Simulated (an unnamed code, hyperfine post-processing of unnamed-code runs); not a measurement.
# LiMnP2O7: working out a paramagnetic 31P shift

A spin-polarised calculation (DFT, PBEsol+U, plane-wave PAW, default files (PAW set soft_2), collinear spin, scalar-relativistic; the unnamed code) with all Mn moments parallel (S = 2 each) puts a spin density ρ↑ − ρ↓ of 0.2424 e/Å³, counted along the moments, at one P nucleus (3 Mn through links of 119° (1) and 135 to 137° (2)). Take g = 2, spin-only moments and Θ = 0 K (a pure Curie law); γ/2π of 31P is 17.2515 MHz/T.

**Task.** Find the contact field, the hyperfine constant and the contact shift at 320 K and 270 K, supposing that the crystal is a paramagnet with these local moments at both.

1. A spin density ρ_s carries a moment density μB ρ_s, and the contact field is B_c = (2μ₀/3) μB ρ_s. For 1 e/Å³ that is 7.769 T, so B_c = 1.883 T.

2. With H = A S·I summed over the ions, A = γB_c/(2πS) = 17.2515 × 1.883 / 2 = 16.2 MHz.

3. In a field B0 the paramagnet reaches only a fraction of saturation, M/M_sat = g μB (S + 1) B0 / [3 k_B (T − Θ)]. At 320 K this is 4.1982e-03 per tesla, or 3.95 % at 9.4 T.

4. The shift is that fraction of B_c over B0, so B0 drops out: δ = 1.883 × 4.1982e-03 × 10⁶ = 7910 ppm at 320 K.

5. At 270 K it scales by (320 − Θ)/(270 − Θ) = 1.185, to 9370 ppm.

6. The sign says that the spin at the nucleus is parallel to the Mn moments, as where half-filled orbitals delocalise onto the site. Over this level and the 2 others of the session's ladder with the same moment and an open gap (any hybrids aside), the field runs from 1.58 to 1.88 T. Orbital and pseudocontact parts are not included.

Run time: 96 s on 4 threads of Arm Neoverse V1, shared host (unnamed code, SCF and fields at the nuclei, PBEsol+U, spin-polarised, LiMnP2O7, 22 atoms, k-mesh 5×5×3, cutoff 420 eV).

[Hosts, paths, dates, database ids (printed as entryN), source tags and the programs' standing remarks are cut or masked in the printed files.]
